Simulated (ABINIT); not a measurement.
# AlP (P6_3mc): G0W0 in ABINIT against the exchange cutoff

Aim: move the exchange cutoff of a G0W0 run on AlP (P6_3mc) over a wide range.

Calculated with ABINIT 10.8.3; LDA and many-body steps on it, plane waves.

### Step 1. The starting structure

It takes space group P6_3mc (No. 186, hexagonal). The conventional cell has a = 3.863 Å, b = 3.863 Å, c = 6.341 Å, α = 90.00°, β = 90.00°, γ = 120.00°. Al has 4 P at 2.37 to 2.38 Å nearest. Nearest to P lie 4 Al at 2.37 to 2.38 Å. Farther neighbours are not listed.

As a file:

```cif
data_structure
_symmetry_space_group_name_H-M 'P6_3mc'
_symmetry_Int_Tables_number 186
_cell_length_a 3.8635
_cell_length_b 3.8635
_cell_length_c 6.3414
_cell_angle_alpha 90.000
_cell_angle_beta 90.000
_cell_angle_gamma 120.000
_cell_volume 81.97
loop_
_atom_site_label
_atom_site_type_symbol
_atom_site_symmetry_multiplicity
_atom_site_Wyckoff_symbol
_atom_site_fract_x
_atom_site_fract_y
_atom_site_fract_z
_atom_site_occupancy
Al1 Al 2 b 0.33333 0.66667 0.00007 1
P1 P 2 b 0.33333 0.66667 0.37493 1
```

The cell and positions are those that the Materials Project relaxed with its own functionals (PBE, PBE+U or r2SCAN), kept fixed. This is not the form that AlP usually takes at ambient conditions.

### Step 2. Screening, 3×3×2 mesh, 55 bands, screening to 106.1 eV

This step: ABINIT 10.8.3; RPA screening on LDA, plane waves, norm-conserving pseudopotentials.

The RPA dielectric matrix is built and inverted for each q.

run.abi

```
acell 3*1.0 Angstrom
rprim 
  3.863482788917 0.000000000021 0.000000000000
  -1.931741394477 3.345874242275 0.000000000000
  0.000000000000 0.000000000000 6.341443150000
ntypat 2
znucl 13 15
natom 4
typat 1 1 2 2
xred 
  0.333333333333 0.666666666667 0.000069000000
  0.666666666667 0.333333333333 0.500069000000
  0.333333333333 0.666666666667 0.374931000000
  0.666666666667 0.333333333333 0.874931000000
pp_dirpath "pseudos"
pseudos "Al.upf, P.upf"
ecut 18
ngkpt 3 3 2
nshiftk 1
shiftk 0 0 0
kptopt 1
chksymbreak 0
istwfk *1
occopt 1
irdwfk 1
optdriver 3
nband 55
ecuteps 3.9
inclvkb 2
awtr 1
symchi 1
indata_prefix "in"
outdata_prefix "out"
tmpdata_prefix "tmp"
```

Command:

```sh
$ OMP_NUM_THREADS=1 mpirun -n 4 abinit run.abi > log
```

Log:

```text
.Version 10.8.3 of ABINIT. v10.8.2 released Aug 2026.

 Symmetries : space group P6_3 m c (#186); Bravais hP (primitive hexag.)
[... echo of the input left out ...]
== DATASET  1 ==================================================================
-   mpi_nproc: 4, omp_nthreads: 1 (-1 if OMP is not activated)

--- !DatasetInfo
iteration_state: {dtset: 1, }
dimensions: {natom: 4, nkpt: 6, mband: 55, nsppol: 1, nspinor: 1, nspden: 1, mpw: 2040, }
cutoff_energies: {ecut:  18.0, pawecutdg:  -1.0, }
electrons: {nelect:   1.60000000E+01, charge:   0.00000000E+00, occopt:   1.00000000E+00, tsmear:   1.00000000E-02, }

 SCREENING: Calculation of the susceptibility and dielectric matrices

 Based on a program developped by R.W. Godby, V. Olevano, G. Onida, and L. Reining.
 Incorporated in ABINIT by V. Olevano, G.-M. Rignanese, and M. Torrent.
.Using double precision arithmetic ; gwpc =  8

[... cell and pseudopotentials left out ...]
--------------------------------------------------------------------------------

 ==== K-mesh for the wavefunctions ====
 Number of points in the irreducible wedge :     6
[... list of points left out ...]
 Together with 12 symmetry operations and time-reversal symmetry
 yields    18 points in the full Brillouin Zone.

 ==== Q-mesh for the screening function ====
 Number of points in the irreducible wedge :     6
[... list of points left out ...]
 Together with 12 symmetry operations and time-reversal symmetry
 yields    18 points in the full Brillouin Zone.

 setmesh: FFT mesh size selected  =    18x   18x   36
          total number of points  =        11664

 vcoul_init : cutoff-mode = AUXILIARY_FUNCTION
 q-points for optical limit:   1
     1)      0.000010    0.000020    0.000030

- screening: taking advantage of time-reversal symmetry
- Maximum band index for partially occupied states nbvw = 8
- Remaining bands to be divided among processors   nbcw = 47
- Number of bands treated by each node ~11

 Number of electrons calculated from density =   16.0000; Expected =   16.0000
 average of density, n =  0.028923
 r_s =    2.0209
 omega_plasma =   16.4051 [eV]

 calculating chi0 at frequencies [eV] :
  1    0.000000E+00    0.000000E+00
  2    0.000000E+00    1.640510E+01

--------------------------------------------------------------------------------
  q-point number  1        q = ( 0.000000, 0.000000, 0.000000) [r.l.u.]
--------------------------------------------------------------------------------
[... chi0 elements left out ...]
 For q-point:  0.000010 0.000020 0.000030
  dielectric constant =  11.8505
  dielectric constant without local fields =  13.5824

  Average fulfillment of the sum rule on Im[epsilon] for q-point    1 :     66.90  [%]
[... wings left out ...]
  q-point number  2        q = ( 0.333333, 0.000000, 0.000000) [r.l.u.]
--------------------------------------------------------------------------------
[... chi0 elements left out ...]
  Average fulfillment of the sum rule on Im[epsilon] for q-point    2 :     74.03  [%]

 [... 4 further q-points ...]
```

Elapsed: 3.5 s, on 4 MPI ranks of Arm Neoverse V2, shared host; peak memory 0.37 GiB; 14 s of CPU time.

This step gave:

```
ε∞ with local fields, on this mesh, along the program's q direction : 11.85
the same without local fields                                       : 13.58
plasma frequency                                                    : 16.41 eV
plane waves in the screening matrix                                 : 197
```

Local fields lower ε∞ by 13 %. On a Γ-centred mesh this coarse the value itself is usually too large, while a short band sum pulls it down.

### Step 3. 1.8 Ha

This step: G0W0 on LDA, plane waves, norm-conserving pseudopotentials.

run.abi, as its differences from that of step 2:

```diff
@@ -25,8 +25,17 @@
 irdwfk 1
-optdriver 3
+optdriver 4
 nband 55
+gwcalctyp 0
+ecutsigx 1.8
+symsigma 1
+nkptgw 2
+kptgw 
+  0.0000000000 0.0000000000 0.0000000000
+  0.3333333333 0.3333333333 0.0000000000
+bdgw 
+  7 10
+  6 11
 ecuteps 3.9
-inclvkb 2
-awtr 1
-symchi 1
+irdscr 1
+ppmodel 1
 indata_prefix "in"
```

Log:

```text
.Version 10.8.3 of ABINIT. v10.8.2 released Aug 2026.

 Symmetries : space group P6_3 m c (#186); Bravais hP (primitive hexag.)
[... echo of the input left out ...]
== DATASET  1 ==================================================================
-   mpi_nproc: 4, omp_nthreads: 1 (-1 if OMP is not activated)

--- !DatasetInfo
iteration_state: {dtset: 1, }
dimensions: {natom: 4, nkpt: 6, mband: 55, nsppol: 1, nspinor: 1, nspden: 1, mpw: 2040, }
cutoff_energies: {ecut:  18.0, pawecutdg:  -1.0, }
electrons: {nelect:   1.60000000E+01, charge:   0.00000000E+00, occopt:   1.00000000E+00, tsmear:   1.00000000E-02, }

 SIGMA: Calculation of the GW corrections

 Based on a program developped by R.W. Godby, V. Olevano, G. Onida, and L. Reining.
 Incorporated in ABINIT by V. Olevano, G.-M. Rignanese, and M. Torrent.
.Using double precision arithmetic ; gwpc =  8

[... cell and pseudopotentials left out ...]
--------------------------------------------------------------------------------

 ==== K-mesh for the wavefunctions ====
 Number of points in the irreducible wedge :     6
[... list of points left out ...]
 Together with 12 symmetry operations and time-reversal symmetry
 yields    18 points in the full Brillouin Zone.

 ==== Q-mesh for screening function ====
 Number of points in the irreducible wedge :     6
[... list of points left out ...]
 Together with 12 symmetry operations and time-reversal symmetry
 yields    18 points in the full Brillouin Zone.

 vcoul_init : cutoff-mode = AUXILIARY_FUNCTION
 q-points for optical limit:   1
     1)      0.000010    0.000020    0.000030
 setmesh: FFT mesh size selected  =    15x   15x   30
          total number of points  =         6750

 Number of electrons calculated from density =   16.0000; Expected =   16.0000
 average of density, n =  0.028923
 r_s =    2.0209
 omega_plasma =   16.4051 [eV]

 === KS Band Gaps ===
  >>>> For spin  1
   Minimum direct gap =   2.2566 [eV], located at k-point      :   0.0000  0.0000  0.0000
   Fundamental gap    =   2.1020 [eV], Top of valence bands at :   0.0000  0.0000  0.0000
                                       Bottom of conduction at :   0.3333  0.3333  0.0000
 SIGMA fundamental parameters:
 PLASMON POLE MODEL  1
 number of plane-waves for SigmaX                   67
 number of plane-waves for SigmaC and W             67
 number of plane-waves for wavefunctions          1985
 number of bands                                    55
 number of independent spin polarizations            1
 number of spinorial components                      1
 number of k-points in IBZ                           6
 number of q-points in IBZ                           6
 number of symmetry operations                      12
 number of k-points in BZ                           18
 number of q-points in BZ                           18
 number of frequencies for dSigma/dE                 9
 frequency step for dSigma/dE [eV]                0.25
 number of omega for Sigma on real axis              0
 max omega for Sigma on real axis  [eV]           0.00
 zcut for avoiding poles [eV]                     0.10

 EPSILON^-1 parameters (SCR file):
 dimension of the eps^-1 matrix on file            197
 dimension of the eps^-1 matrix used                67
 number of plane-waves for wavefunctions          1985
 number of bands                                    55
 number of q-points in IBZ                           6
 number of frequencies                               2
 number of real frequencies                          1
 number of imag frequencies                          1

 matrix elements of self-energy operator (all in [eV])

 Perturbative Calculation

--- !SelfEnergy_ee
iteration_state: {dtset: 1, }
kpoint     : [   0.000,    0.000,    0.000, ]
spin       : 1
KS_gap     :    2.257
QP_gap     :    2.857
Delta_QP_KS:    0.600
data: !SigmaeeData |
     Band     E0 <VxcDFT>   SigX SigC(E0)      Z dSigC/dE  Sig(E)    E-E0       E
        7   4.125 -11.863 -13.439   2.126   0.778  -0.285 -11.436   0.427   4.552
        8   4.125 -11.863 -13.439   2.126   0.778  -0.285 -11.436   0.427   4.552
        9   6.382  -9.607  -4.728  -3.581   0.792  -0.263  -8.579   1.027   7.409
       10   7.173 -10.176  -4.985  -3.718   0.790  -0.267  -9.013   1.162   8.336

--- !SelfEnergy_ee
iteration_state: {dtset: 1, }
kpoint     : [   0.333,    0.333,    0.000, ]
spin       : 1
KS_gap     :    4.560
QP_gap     :    5.231
Delta_QP_KS:    0.671
data: !SigmaeeData |
     Band     E0 <VxcDFT>   SigX SigC(E0)      Z dSigC/dE  Sig(E)    E-E0       E
        6   1.501 -10.566 -13.045   2.501   0.768  -0.301 -10.549   0.017   1.518
        7   1.501 -10.566 -13.045   2.501   0.768  -0.301 -10.549   0.017   1.518
        8   1.667 -10.640 -13.050   2.441   0.766  -0.305 -10.617   0.023   1.691
        9   6.227  -8.291  -4.035  -3.389   0.801  -0.248  -7.597   0.694   6.921
       10  10.133 -10.702  -4.923  -4.077   0.771  -0.296  -9.389   1.313  11.446
       11  10.133 -10.702  -4.923  -4.077   0.771  -0.296  -9.389   1.313  11.446

== END DATASET(S) ==============================================================
================================================================================

 -outvars: echo values of variables after computation  --------
           etotal      0.0000000000E+00
            nband          55
             nkpt           6
          spgroup         186
 [... the other variables as echoed above ...]

 Calculation completed.
```

Elapsed: 2 s, on 4 MPI ranks; peak memory 0.08 GiB; 7.8 s of CPU time.

Numbers from this step:

```
G0W0 gap on the points computed              : 2.369 eV
starting gap on the mesh                     : 2.102 eV
k of the valence top                         : 0, 0, 0
k of the conduction bottom                   : 0.3333, 0.3333, 0
Z at the valence top                         : 0.778
Z at the conduction bottom                   : 0.801
least direct G0W0 gap on the computed points : 2.857 eV
```

### Step 4. 3.6 Ha

run.abi, as its differences from that of step 3:

```diff
@@ -28,3 +28,3 @@
 gwcalctyp 0
-ecutsigx 1.8
+ecutsigx 3.6
 symsigma 1
```

Log:

```text
.Version 10.8.3 of ABINIT. v10.8.2 released Aug 2026.

 Symmetries : space group P6_3 m c (#186); Bravais hP (primitive hexag.)
[... echo of the input left out ...]
== DATASET  1 ==================================================================
-   mpi_nproc: 4, omp_nthreads: 1 (-1 if OMP is not activated)

--- !DatasetInfo
iteration_state: {dtset: 1, }
dimensions: {natom: 4, nkpt: 6, mband: 55, nsppol: 1, nspinor: 1, nspden: 1, mpw: 2040, }
cutoff_energies: {ecut:  18.0, pawecutdg:  -1.0, }
electrons: {nelect:   1.60000000E+01, charge:   0.00000000E+00, occopt:   1.00000000E+00, tsmear:   1.00000000E-02, }

 SIGMA: Calculation of the GW corrections

 Based on a program developped by R.W. Godby, V. Olevano, G. Onida, and L. Reining.
 Incorporated in ABINIT by V. Olevano, G.-M. Rignanese, and M. Torrent.
.Using double precision arithmetic ; gwpc =  8

[... cell and pseudopotentials left out ...]
--------------------------------------------------------------------------------

 ==== K-mesh for the wavefunctions ====
 Number of points in the irreducible wedge :     6
[... list of points left out ...]
 Together with 12 symmetry operations and time-reversal symmetry
 yields    18 points in the full Brillouin Zone.

 ==== Q-mesh for screening function ====
 Number of points in the irreducible wedge :     6
[... list of points left out ...]
 Together with 12 symmetry operations and time-reversal symmetry
 yields    18 points in the full Brillouin Zone.

 vcoul_init : cutoff-mode = AUXILIARY_FUNCTION
 q-points for optical limit:   1
     1)      0.000010    0.000020    0.000030
 setmesh: FFT mesh size selected  =    18x   18x   36
          total number of points  =        11664

 Number of electrons calculated from density =   16.0000; Expected =   16.0000
[...]
number of omega for Sigma on real axis              0
 max omega for Sigma on real axis  [eV]           0.00
 zcut for avoiding poles [eV]                     0.10

 EPSILON^-1 parameters (SCR file):
 dimension of the eps^-1 matrix on file            197
 dimension of the eps^-1 matrix used               185
 number of plane-waves for wavefunctions          1985
 number of bands                                    55
 number of q-points in IBZ                           6
 number of frequencies                               2
 number of real frequencies                          1
 number of imag frequencies                          1

 matrix elements of self-energy operator (all in [eV])

 Perturbative Calculation

--- !SelfEnergy_ee
iteration_state: {dtset: 1, }
kpoint     : [   0.000,    0.000,    0.000, ]
spin       : 1
KS_gap     :    2.257
QP_gap     :    3.145
Delta_QP_KS:    0.888
data: !SigmaeeData |
     Band     E0 <VxcDFT>   SigX SigC(E0)      Z dSigC/dE  Sig(E)    E-E0       E
        7   4.125 -11.863 -14.061   2.007   0.771  -0.297 -12.010  -0.147   3.978
        8   4.125 -11.863 -14.061   2.007   0.771  -0.297 -12.010  -0.147   3.978
        9   6.382  -9.607  -5.072  -3.595   0.788  -0.269  -8.866   0.741   7.123
[...]
--- !SelfEnergy_ee
iteration_state: {dtset: 1, }
kpoint     : [   0.333,    0.333,    0.000, ]
spin       : 1
KS_gap     :    4.560
QP_gap     :    5.427
Delta_QP_KS:    0.867
data: !SigmaeeData |
     Band     E0 <VxcDFT>   SigX SigC(E0)      Z dSigC/dE  Sig(E)    E-E0       E
[...]
10  10.133 -10.702  -5.385  -4.180   0.766  -0.306  -9.831   0.871  11.004
       11  10.133 -10.702  -5.385  -4.180   0.766  -0.306  -9.831   0.871  11.004

== END DATASET(S) ==============================================================
================================================================================

 -outvars: echo values of variables after computation  --------
           etotal      0.0000000000E+00
            nband          55
             nkpt           6
          spgroup         186
 [... the other variables as echoed above ...]

 Calculation completed.
```

Elapsed: 3.2 s, on 4 MPI ranks; peak memory 0.37 GiB.

This step gave:

* G0W0 gap on the points computed: 2.832 eV
* starting gap on the mesh: 2.102 eV
* k of the valence top: 0, 0, 0
* k of the conduction bottom: 0.3333, 0.3333, 0
* Z at the valence top: 0.771
* Z at the conduction bottom: 0.8
* least direct G0W0 gap on the computed points: 3.145 eV

(Continued in part 2 of 2.)

[Paths, hosts, dates, memory and timing lines, banners, echoed tables and standing remarks are left out of the program output.]

[Logs are printed without paths, hosts, clocks, repeated set-up lines and the standing remarks that a program may print on its own settings, such as how far it seeks lower states.]

[Runs of the session that timed out or met a known fault of the program may be left out.]

[Hosts, paths, dates, database ids (printed as entryN), source tags and the programs' standing remarks are cut or masked in the printed files.]

[G0W0 gaps are taken among the corrected bands and points alone; a level outside them can change the order at an edge.]

[Where the unnamed code stands beside ABINIT at settings called matched, ABINIT's density can come from a denser mesh and the files from another edition; pairs whose starting gaps differed by over 0.03 eV were left out, so agreement reads better than it is.]
